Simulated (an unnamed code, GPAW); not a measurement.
# TiI2 (model structure): what the settings do to the optical spectrum, part 2 of 2

How far do the settings move the optical read-outs of TiI2 (model structure)? The cell was made here by substitution or stacking, whether or not such a phase is known. The cell is first relaxed with the unnamed code.

GPAW 26.7.0; DFT, PBE, plane-wave PAW (GPAW data sets), scalar-relativistic, RPA, optical limit.

So far. Step 3 (Ground state): There are states at the Fermi level within the smearing, so the occupations stay smeared and the carriers get a Drude term. Step 8 (Carrier damping, 0.4 eV): The strongest peak stays at 7.29 eV.

### 9. Broadening, 0.3 eV

Only the lines' width or shape changes, not the transitions.

df.py

```python
from gpaw.response.df import DielectricFunction

df = DielectricFunction('full.gpw', frequencies={'type': 'nonlinear', 'domega0': 0.03, 'omega2': 8},
                        ecut=30,
                        eta=0.3,
                        nbands=53,
                        truncation='2D',
                        rate=0.03,
                        txt='df.txt')
for direction in ['x']:
    df.get_polarizability(xc='RPA', direction=direction, filename=f'df_{direction}.csv')
```

The run is started by

```sh
$ OMP_NUM_THREADS=1 python df.py
```

Numbers of over 12 decimals in the logs are rounded to 6 here.

The log of the run:

```text
Using integrator: PointIntegrator
NonLinearFrequencyDescriptor(from 0.000 to 75.033 eV, 513 points)
Nonperiodic BCs:  [False False  True]
Using integrator: PointIntegrator
NonLinearFrequencyDescriptor(from 0.000 to 75.033 eV, 513 points)
Nonperiodic BCs:  [False False  True]
Using integrator: PointIntegrator

Calculating chi0 body with:
    Ground state adapter containing:
    Number of spins: 1
    Number of kpoints: 576
    Number of irreducible kpoints: 61
    Number of completely occupied states: 12
    Number of partially occupied states: 15

[...]
Integral kind: spectral function wings

Calculating drude chi0 with:
    Number of frequency points:513
    Plasma frequency decay rate: 0.03 eV

    Ground state adapter containing:
    Number of spins: 1
    Number of kpoints: 576
    Number of irreducible kpoints: 61
    Number of completely occupied states: 12
    Number of partially occupied states: 15

Symmetries of q_c:
    Direct symmetries (Uq -> q): 6
    Indirect symmetries (TUq -> q): 6
In total 12 allowed symmetries.

61 groups of equivalent kpoints. 89.409722% reduction.

Integral kind: intraband
Plasma frequency:
[[1.96+0.j 0.  -0.j 0.  -0.j]
 [0.  -0.j 1.96+0.j 0.  -0.j]
 [0.  -0.j 0.  -0.j 0.  +0.j]]
```

Numbers from this step:

| Item | Value |
| --- | --- |
| strongest absorbance peak | 7.316 eV |
| peak absorbance | 11.70 % |

The absorbance of the free sheet has structure finer than the step of the table below, so its rows give means over 0.5 eV, whole bins alone (the curve runs from 0.305 to 15.2 eV). Peaks (eV: height): base run 4.79: 11.2, 7.27: 13.3, 7.97: 13.1, 9.35: 11.6, 10.88: 10.7; broadening, 0.3 eV 4.84: 9.12, 7.32: 11.7.

The runs together. Table of absorbance of the free sheet by photon energy; means over each step:

```csv
photon energy (eV),base run (%),"broadening, 0.3 eV (%)"
1.0,1.25,1.84
1.5,1.04,1.30
2.0,0.764,1.05
2.5,0.805,1.07
3.0,0.824,1.35
3.5,2.43,2.71
4.0,5.14,5.01
4.5,9.02,7.84
5.0,9.92,8.92
5.5,8.23,8.14
6.0,7.56,7.96
6.5,9.04,9.06
7.0,11.8,10.9
7.5,12.3,11.6
8.0,12.3,11.5
8.5,10.2,10.3
9.0,9.84,9.95
9.5,10.7,10.1
10.0,9.25,9.42
10.5,9.55,9.46
11.0,9.78,9.30
11.5,8.53,8.48
12.0,7.75,7.77
12.5,6.90,7.04
13.0,6.52,6.46
13.5,5.33,5.60
14.0,4.68,4.97
14.5,4.26,4.58
```

The strongest peak goes from 7.29 to 7.32 eV.

### 10. Coarser mesh, 18×18×1

A change of the response mesh tests the sum over the zone.

This step: DFT, PBE, plane-wave PAW (GPAW data sets), scalar-relativistic, bands at fixed density (GPAW 26.7.0).

nscf.py

```python
from ase.dft.bandgap import bandgap
from gpaw import GPAW, FermiDirac

calc = GPAW('gs.gpw').fixed_density(kpts={'size': (18, 18, 1), 'gamma': True}, nbands=59, convergence={'bands': 53},
                                    occupations=FermiDirac(0.05), txt='nscf.txt')
print('gap (eV)', bandgap(calc, output=None)[0])
print('direct gap (eV)', bandgap(calc, direct=True, output=None)[0])
print('top band over the Fermi level (eV)', min(calc.get_eigenvalues(kpt=k)[52] for k in range(len(calc.get_ibz_k_points()))) - calc.get_fermi_level())
calc.write('full.gpw', mode='all')
```

The run is started by

```sh
$ OMP_NUM_THREADS=1 python nscf.py
```

The log of the run:

```text
Diagonalizing LCAO Hamiltonian
Converting LCAO to pw mode
convergence criteria:
- Maximum integral of absolute [eigenst]ate change: 4e-08 eV^2 / valence electron
maximum number of iterations: 150

SCF iterations
|iter     |      energy | eigst |  dens |
|iter:   1||             | +3.48 |       |
|iter:   2||             | +2.09 |       |
|iter:   3||             | +1.15 |       |
[...]
|iter:  13||             | -6.54 |       |
|iter:  14||             | -7.07 |       |
|iter:  15||             | -7.54c|       |
SCF steps: 15
  __  _  _
 | _ |_)|_||  |
 |__||  | ||/\| - 26.7.0

Versions:
  Python: 3.12.14
  ASE:    3.29.0
  Numpy:  2.5.5
  Scipy:  1.18.1
  Libxc:  7.0.0

Input parameters:
  mode=PW(ecut=450.000000),
  convergence={'bands': 53},
  gpts=array([20, 20, 96]),
  kpts=MonkhorstPack(size=(18, 18, 1), gamma=True),
  maxiter=150,
  nbands=59,
  occupations=Occupations(name='fermi-dirac', width=0.05, fixmagmom=False),
  parallel={},
  xc=XC(name='PBE')

--- standard output ---
gap (eV) 0.0
direct gap (eV) 0.0
top band over the Fermi level (eV) 15.499841
```

### 11. Dielectric function on the coarser mesh, 18×18×1

The spectrum is a sum over the zone, so the mesh is the first thing to converge.

This step: DFT, PBE, plane-wave PAW (GPAW data sets), scalar-relativistic, RPA, optical limit (GPAW 26.7.0).

df.py, as its differences from that of step 9:

```diff
@@ -4,3 +4,3 @@
                         ecut=30,
-                        eta=0.3,
+                        eta=0.1,
                         nbands=53,
```

The run is started by

```sh
$ OMP_NUM_THREADS=1 python df.py
```

The log of the run:

```text
Using integrator: PointIntegrator
NonLinearFrequencyDescriptor(from 0.000 to 75.033 eV, 513 points)
Nonperiodic BCs:  [False False  True]
Using integrator: PointIntegrator
NonLinearFrequencyDescriptor(from 0.000 to 75.033 eV, 513 points)
Nonperiodic BCs:  [False False  True]
Using integrator: PointIntegrator

Calculating chi0 body with:
    Ground state adapter containing:
    Number of spins: 1
    Number of kpoints: 324
    Number of irreducible kpoints: 37
    Number of completely occupied states: 12
    Number of partially occupied states: 15

[...]
Integral kind: spectral function wings

Calculating drude chi0 with:
    Number of frequency points:513
    Plasma frequency decay rate: 0.03 eV

    Ground state adapter containing:
    Number of spins: 1
    Number of kpoints: 324
    Number of irreducible kpoints: 37
    Number of completely occupied states: 12
    Number of partially occupied states: 15

Symmetries of q_c:
    Direct symmetries (Uq -> q): 6
    Indirect symmetries (TUq -> q): 6
In total 12 allowed symmetries.

37 groups of equivalent kpoints. 88.580247% reduction.

Integral kind: intraband
Plasma frequency:
[[1.98-0.j 0.  +0.j 0.  +0.j]
 [0.  +0.j 1.98-0.j 0.  +0.j]
 [0.  +0.j 0.  +0.j 0.  +0.j]]
```

Numbers from this step:

* strongest absorbance peak: 7.075 eV
* peak absorbance: 13.97 %

The absorbance of the free sheet has structure finer than the step of the table below, so its rows give means over 0.5 eV, whole bins alone (the curve runs from 0.305 to 15.2 eV). Peaks (eV: height): base run 4.79: 11.2, 7.27: 13.3, 7.97: 13.1, 9.35: 11.6, 10.88: 10.7; dielectric function on the coarser mesh, 18×18×1 4.75: 11.1, 6.39: 9.89, 7.10: 13.9, 7.97: 13.6, 10.95: 10.3.

The runs together. Absorbance of the free sheet against photon energy; means over each step:

```csv
photon energy (eV),base run (%),"dielectric function on the coarser mesh, 18×18×1 (%)"
1.0,1.25,1.32
1.5,1.04,1.07
2.0,0.764,0.779
2.5,0.805,0.806
3.0,0.824,0.855
3.5,2.43,2.41
4.0,5.14,5.17
4.5,9.02,9.00
5.0,9.92,9.90
5.5,8.23,8.30
6.0,7.56,7.49
6.5,9.04,9.02
7.0,11.8,12.0
7.5,12.3,12.2
8.0,12.3,12.4
8.5,10.2,10.0
9.0,9.84,9.97
9.5,10.7,10.6
10.0,9.25,9.29
10.5,9.55,9.55
11.0,9.78,9.67
11.5,8.53,8.65
12.0,7.75,7.61
12.5,6.90,7.06
13.0,6.52,6.38
13.5,5.33,5.46
14.0,4.68,4.60
14.5,4.26,4.26
```

The strongest peak goes from 7.29 to 7.07 eV.

### 12. Runs side by side

Missteps, static runs and runs along another axis are left out of this table.

The series side by side:

```csv
no.,run,strongest absorbance peak (eV)
1,"dielectric function, RPA",7.291
2,"carrier damping, 0.4 eV",7.290
3,"broadening, 0.3 eV",7.316
4,"dielectric function on the coarser mesh, 18×18×1",7.075
```

### 13. What came out

```json
{"strongest absorbance peak": "7.29 eV", "peak absorbance": "13.3 %"}
```

**Reading.** In the base run the highest peak of the absorbance, the carriers’ rise at the lowest energies apart, is 13.3 % of normally incident light, at 7.29 eV (E ∥ x, up to 15 eV). The carriers' damping of 0.03 eV is typed, not computed; it shapes the response at the lowest energies. The run has no spin polarisation; magnetic order or correlation, untested here, could change the spectrum. Spin-orbit coupling is left out although heavy atoms are present. The sum runs over mesh points, so small or evenly spaced maxima can still be ripples of the mesh. The curves end at 15 eV, about where the summed bands run out. GPAW gives the polarisability directly, with the Coulomb interaction cut off across the sheet. In this version of GPAW the matrix elements of the optical limit are incomplete, which can lower ε − 1 by up to a tenth where first-row anions or d states rule, and shift it by more in d metals. GPAW's carrier term has the form −ωp²/(ω + i·rate)², which damps like twice the rate and fails at low energy, so the curves leave the lowest energies out.

[Machine, clock and banner lines and Python warnings are left out of the logs.]

[Logs are printed without paths, hosts, clocks, repeated set-up lines and the standing remarks that a program may print on its own settings, such as how far it seeks lower states.]

[Hosts, paths, dates, database ids (printed as entryN), source tags and the programs' standing remarks are cut or masked in the printed files.]
